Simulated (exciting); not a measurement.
## MgF2: the Mg K edge from the Bethe–Salpeter equation

Aim: the Mg K absorption edge of MgF2 with the electron–hole interaction treated explicitly, and what each term of the kernel does.

Program: exciting sodium. Level of theory: X-ray absorption, core-level Bethe-Salpeter equation, exchange and statically screened direct term, Tamm-Dancoff, all-electron LAPW+lo LDA. Results are calculated unless marked as measured.

Report form: the programs' logs are mostly left out.

### Step 1. The starting structure

It takes space group Pa-3 (No. 205, cubic). Conventional cell: a = 4.761 Å, b = 4.761 Å, c = 4.761 Å, α = 90.00°, β = 90.00°, γ = 90.00°. Nearest to Mg lie 6 F at 1.95 Å. Nearest to F lie 3 Mg at 1.95 Å. Farther neighbours and most contacts between anions are not listed.

Structure file:

```cif
data_structure
_symmetry_space_group_name_H-M 'Pa-3'
_symmetry_Int_Tables_number 205
_cell_length_a 4.7615
_cell_length_b 4.7615
_cell_length_c 4.7615
_cell_angle_alpha 90.000
_cell_angle_beta 90.000
_cell_angle_gamma 90.000
_cell_volume 107.95
loop_
_atom_site_label
_atom_site_type_symbol
_atom_site_symmetry_multiplicity
_atom_site_Wyckoff_symbol
_atom_site_fract_x
_atom_site_fract_y
_atom_site_fract_z
_atom_site_occupancy
Mg1 Mg 4 a 0.00000 0.50000 0.50000 1
F1 F 8 c 0.34510 0.15490 0.84510 1
```

Differences between curves are given as r.m.s. difference over r.m.s. height.

### Step 2. The self-consistent potential

The species files are the program's own, with muffin-tin radii set in the input.

input.xml reads:

```
<input>
  <title>MgF2</title>
  <structure speciespath="." autormt="false" epslat="1.0e-5">
    <crystal>
      <basevect>8.9979309408 0.0000000000 0.0000000000</basevect>
      <basevect>0.0000000000 8.9979309408 0.0000000000</basevect>
      <basevect>0.0000000000 0.0000000000 8.9979309408</basevect>
    </crystal>
    <species speciesfile="Mg.xml" rmt="2.068">
      <atom coord="0.0000000000 0.5000000000 0.5000000000"/>
      <atom coord="0.5000000000 0.5000000000 0.0000000000"/>
      <atom coord="0.5000000000 0.0000000000 0.5000000000"/>
      <atom coord="0.0000000000 0.0000000000 0.0000000000"/>
    </species>
    <species speciesfile="F.xml" rmt="1.499">
      <atom coord="0.3451000000 0.1549000000 0.8451000000"/>
      <atom coord="0.1549000000 0.8451000000 0.3451000000"/>
      <atom coord="0.8451000000 0.3451000000 0.1549000000"/>
      <atom coord="0.6549000000 0.6549000000 0.6549000000"/>
      <atom coord="0.6549000000 0.8451000000 0.1549000000"/>
      <atom coord="0.8451000000 0.1549000000 0.6549000000"/>
      <atom coord="0.1549000000 0.6549000000 0.8451000000"/>
      <atom coord="0.3451000000 0.3451000000 0.3451000000"/>
    </species>
  </structure>
  <groundstate do="fromscratch" xctype="LDA_PW" ngridk="3 3 3" rgkmax="6.5" gmaxvr="14" nempty="8" swidth="0.001" maxscl="100" epsengy="1e-5"/>
</input>
```

Launch:

```console
OMP_NUM_THREADS=1 mpirun -n 2 exciting
```

Run time: 1.9 min. Hardware: 2 MPI ranks of Arm Neoverse V2, shared host.

The warnings file holds hints only, no warning.

The mesh shows a gap of 7.60 eV. Core levels (Dirac, from the valence top):

```csv
atom,level,energy (eV)
Mg,1s1/2,-1243.7
F,1s1/2,-647.0
```

### Step 3. A richer basis for the empty states

Each species file gets more local orbitals, built from u and its energy derivative at 0.15 Ha and u at 0.9 Ha.

input.xml is that of step 2.

SPECIES.xml, added lines reads:

```
<lo l="L">  <!-- L = 0, 1, 2 -->
  <wf matchingOrder="0" trialEnergy="0.1500" searchE="false"/>
  <wf matchingOrder="1" trialEnergy="0.1500" searchE="false"/>
  <wf matchingOrder="0" trialEnergy="0.9000" searchE="false"/>
</lo>
```

Launch:

```console
OMP_NUM_THREADS=1 mpirun -n 2 exciting
```

Wall time 1.7 min (2 MPI ranks).

Against the first ground state the total energy moves by -10 meV an atom and the gap by -0.01 eV.

### Step 4. Screening, kernels and BSE for Mg atom 1

The absorber has 6 F at 1.95 Å (distorted octahedral, site symmetry -3).

input.xml: that of step 3 with these lines changed.

```diff
@@ -25,3 +25,20 @@
   </structure>
-  <groundstate do="fromscratch" xctype="LDA_PW" ngridk="3 3 3" rgkmax="6.5" gmaxvr="14" nempty="8" swidth="0.001" maxscl="100" epsengy="1e-5"/>
+  <groundstate do="skip" xctype="LDA_PW" ngridk="3 3 3" rgkmax="6.5" gmaxvr="14" nempty="8" swidth="0.001" maxscl="100" epsengy="1e-5"/>
+  <xs xstype="BSE" ngridk="3 3 3" ngridq="3 3 3" vkloff="0.097 0.273 0.493" rgkmax="6.5" nempty="41" gqmax="3" lmaxapwwf="5" lmaxemat="2" broad="0.01654" tevout="true">
+    <energywindow intv="45.544 47.161" points="440"/>
+    <screening screentype="full" nempty="68"/>
+    <BSE xas="true" xasspecies="1" xasatom="1" xasedge="K" bsetype="singlet" nstlxas="1 37"/>
+    <qpointset>
+      <qpoint>0 0 0</qpoint>
+    </qpointset>
+    <plan>
+      <doonly task="xsgeneigvec"/>
+      <doonly task="writepmatxs"/>
+      <doonly task="scrgeneigvec"/>
+      <doonly task="scrwritepmat"/>
+      <doonly task="screen"/>
+      <doonly task="scrcoulint"/>
+      <doonly task="exccoulint"/>
+    </plan>
+  </xs>
 </input>
```

input.xml for the last start (plan only) reads:

```
  <plan>
    <doonly task="bse"/>
  </plan>
```

Launch:

```console
OMP_NUM_THREADS=1 mpirun -n 2 exciting
OMP_NUM_THREADS=2 exciting
```

Wall time 26 min (2 MPI ranks).

Wall time by task: xsgeneigvec 46 s, writepmatxs 12 s, scrgeneigvec 46 s, scrwritepmat 11 s, screen 4.2 min, scrcoulint 7.1 min, exccoulint 13 min, bse 8.1 s.

The Mg K spectrum of Mg atom 1 (energy from the Kohn–Sham onset, core level to the lowest empty state found on the meshes used, 1251.32 eV; the ground-state mesh sets it, and the shifted mesh has its lowest transition 0.45 eV above it; Im ε scaled to the maximum of the singlet run; cut below the end of the band set):

```csv
E (eV),Im ε
-4.5,0.02
-4.0,0.03
-3.5,0.04
-3.0,0.04
-2.5,0.06
-2.0,0.08
-1.5,0.12
-1.0,0.23
-0.5,0.47
0.0,0.79
0.5,1.00
1.0,0.96
1.5,0.99
2.0,0.88
2.5,0.83
3.0,0.80
3.5,0.70
4.0,0.63
4.5,0.66
5.0,0.66
5.5,0.74
6.0,0.69
6.5,0.53
7.0,0.50
7.5,0.59
8.0,0.57
8.5,0.54
9.0,0.48
9.5,0.44
10.0,0.34
10.5,0.28
11.0,0.24
11.5,0.21
12.0,0.18
12.5,0.17
13.0,0.21
13.5,0.24
14.0,0.17
14.5,0.14
15.0,0.14
15.5,0.16
16.0,0.19
16.5,0.20
17.0,0.18
```

Maxima (height): 0.5 eV (1.00), 1.4 eV (1.00), 5.7 eV (0.77), 7.6 eV (0.60), 13.4 eV (0.24) and 16.3 eV (0.20).

The Hamiltonian has 1998 rows. The lowest groups of eigenvalues and the brightest ones, on the scale above (the program counts from the shifted mesh's onset, 0.45 eV higher). Core spinors bring spin-forbidden partners, so dark means forbidden by spin or by symmetry, and the shifted mesh splits states that symmetry would keep together:

```csv
energy (eV),states within 10 meV,relative strength
-2.401,2,dark
-0.647,2,0.15
-0.546,2,0.087
-0.230,2,0.71
-0.067,2,0.16
0.015,2,0.56
0.279,2,0.47
0.444,2,1.00
1.230,2,0.70
1.508,2,0.78
2.756,2,0.44
```

### Step 5. Independent particles

input.xml: that of step 4 with these lines changed.

```diff
@@ -29,3 +29,3 @@
     <screening screentype="full" nempty="68"/>
-    <BSE xas="true" xasspecies="1" xasatom="1" xasedge="K" bsetype="singlet" nstlxas="1 37"/>
+    <BSE xas="true" xasspecies="1" xasatom="1" xasedge="K" bsetype="IP" nstlxas="1 37"/>
     <qpointset>
@@ -34,9 +34,3 @@
     <plan>
-      <doonly task="xsgeneigvec"/>
-      <doonly task="writepmatxs"/>
-      <doonly task="scrgeneigvec"/>
-      <doonly task="scrwritepmat"/>
-      <doonly task="screen"/>
-      <doonly task="scrcoulint"/>
-      <doonly task="exccoulint"/>
+      <doonly task="bse"/>
     </plan>
```

Launch:

```console
OMP_NUM_THREADS=2 exciting
```

Run time: 1.5 s. Hardware: 2 threads.

Maxima (height): 6.7 eV (0.51), 8.3 eV (0.46), 12.6 eV (1.19) and 15.3 eV (0.59). The spectrum differs from the singlet run by 98 % r.m.s. Moving the earlier curve by +6.9 eV leaves 46 %. The highest maximum lies at 12.6 eV (1.19), against 1.4 eV (1.00).

### Step 6. Exchange alone

input.xml: that of step 5 with these lines changed.

```diff
@@ -29,3 +29,3 @@
     <screening screentype="full" nempty="68"/>
-    <BSE xas="true" xasspecies="1" xasatom="1" xasedge="K" bsetype="IP" nstlxas="1 37"/>
+    <BSE xas="true" xasspecies="1" xasatom="1" xasedge="K" bsetype="RPA" nstlxas="1 37"/>
     <qpointset>
```

Launch:

```console
OMP_NUM_THREADS=2 exciting
```

Wall time 9 s (2 threads).

Maxima (height): 6.7 eV (0.50), 8.3 eV (0.46), 12.7 eV (1.19) and 15.3 eV (0.59). The spectrum is that of the independent-particle run within 1 %.

### Step 7. Local-field cutoff

Changed against the first singlet run: cutoff of the screened term (bohr⁻¹) from 3 to 4.

input.xml: that of step 6 with these lines changed.

```diff
@@ -26,6 +26,6 @@
   <groundstate do="skip" xctype="LDA_PW" ngridk="3 3 3" rgkmax="6.5" gmaxvr="14" nempty="8" swidth="0.001" maxscl="100" epsengy="1e-5"/>
-  <xs xstype="BSE" ngridk="3 3 3" ngridq="3 3 3" vkloff="0.097 0.273 0.493" rgkmax="6.5" nempty="41" gqmax="3" lmaxapwwf="5" lmaxemat="2" broad="0.01654" tevout="true">
+  <xs xstype="BSE" ngridk="3 3 3" ngridq="3 3 3" vkloff="0.097 0.273 0.493" rgkmax="6.5" nempty="41" gqmax="4" lmaxapwwf="5" lmaxemat="2" broad="0.01654" tevout="true">
     <energywindow intv="45.544 47.161" points="440"/>
     <screening screentype="full" nempty="68"/>
-    <BSE xas="true" xasspecies="1" xasatom="1" xasedge="K" bsetype="RPA" nstlxas="1 37"/>
+    <BSE xas="true" xasspecies="1" xasatom="1" xasedge="K" bsetype="singlet" nstlxas="1 37"/>
     <qpointset>
@@ -34,3 +34,5 @@
     <plan>
-      <doonly task="bse"/>
+      <doonly task="xsgeneigvec"/>
+      <doonly task="screen"/>
+      <doonly task="scrcoulint"/>
     </plan>
```

Launch:

```console
OMP_NUM_THREADS=1 mpirun -n 2 exciting
```

Elapsed: 14 min, on 2 MPI ranks.

The run was cut off at its time limit.

### Step 8. From independent particles to the full kernel

```csv
level,curve passes 0.15 (eV),highest maximum (eV),its height
IP,3.9,12.6,1.19
RPA,3.9,12.7,1.19
singlet,-1.3,1.4,1.00
```

```csv
E (eV),IP,RPA,singlet
-4.0,0.01,0.01,0.03
-3.0,0.01,0.01,0.04
-2.0,0.01,0.01,0.08
-1.0,0.01,0.01,0.23
0.0,0.02,0.02,0.79
1.0,0.03,0.03,0.96
2.0,0.05,0.05,0.88
3.0,0.09,0.09,0.80
4.0,0.16,0.16,0.63
5.0,0.31,0.31,0.66
6.0,0.45,0.45,0.69
7.0,0.49,0.49,0.50
8.0,0.45,0.45,0.57
9.0,0.43,0.43,0.48
10.0,0.49,0.49,0.34
11.0,0.61,0.60,0.24
12.0,0.95,0.94,0.18
13.0,1.17,1.17,0.21
14.0,0.60,0.60,0.17
15.0,0.57,0.57,0.14
16.0,0.43,0.43,0.19
17.0,0.31,0.31,0.18
```

### Step 9. Summary of results

| Item | Value |
| --- | --- |
| absorber and edge | Mg K, atom 1 |
| surroundings | 6 F at 1.95 Å (distorted octahedral, site symmetry -3) |
| first bright state | -0.65 eV from the Kohn–Sham onset, on this mesh |
| highest maximum | 1.4 eV |
| cost of the BSE run | 26 min on 2 MPI ranks of Arm Neoverse V2, shared host; the last task ran on as many threads |

What this shows: Is a core exciton bound? Yes on this mesh: the first bright state (over 5 % of the brightest) lies at -0.65 eV from the Kohn–Sham onset and at -1.09 eV from the lowest bare transition of its own mesh; weaker or dark states reach down to -2.40 eV. Exchange alone changes the independent-particle spectrum by 0.6 % r.m.s. With 27 k points the binding energies are rough, and fine structure above the first lines is partly noise of the mesh. The kernel cutoff is low for a compact core orbital, so the effect of exchange is a lower bound. The zero comes from the unshifted 3×3×3 ground-state mesh; it is exact only where the band minimum lies on that mesh. The Kohn–Sham onset, 1251 eV, is no photon energy (tabulated edge of the element: 1303 eV): the scale needs a rigid shift. Bands and screening come from semilocal DFT, whose small gap overscreens. Vibrations and energy-dependent lifetimes are left out. The structure is a published determination, not relaxed.

[Logs are printed without paths, hosts, clocks, repeated set-up lines and the standing remarks that a program may print on its own settings, such as how far it seeks lower states.]

[Hosts, paths, dates, database ids (printed as entryN), source tags and the programs' standing remarks are cut or masked in the printed files.]
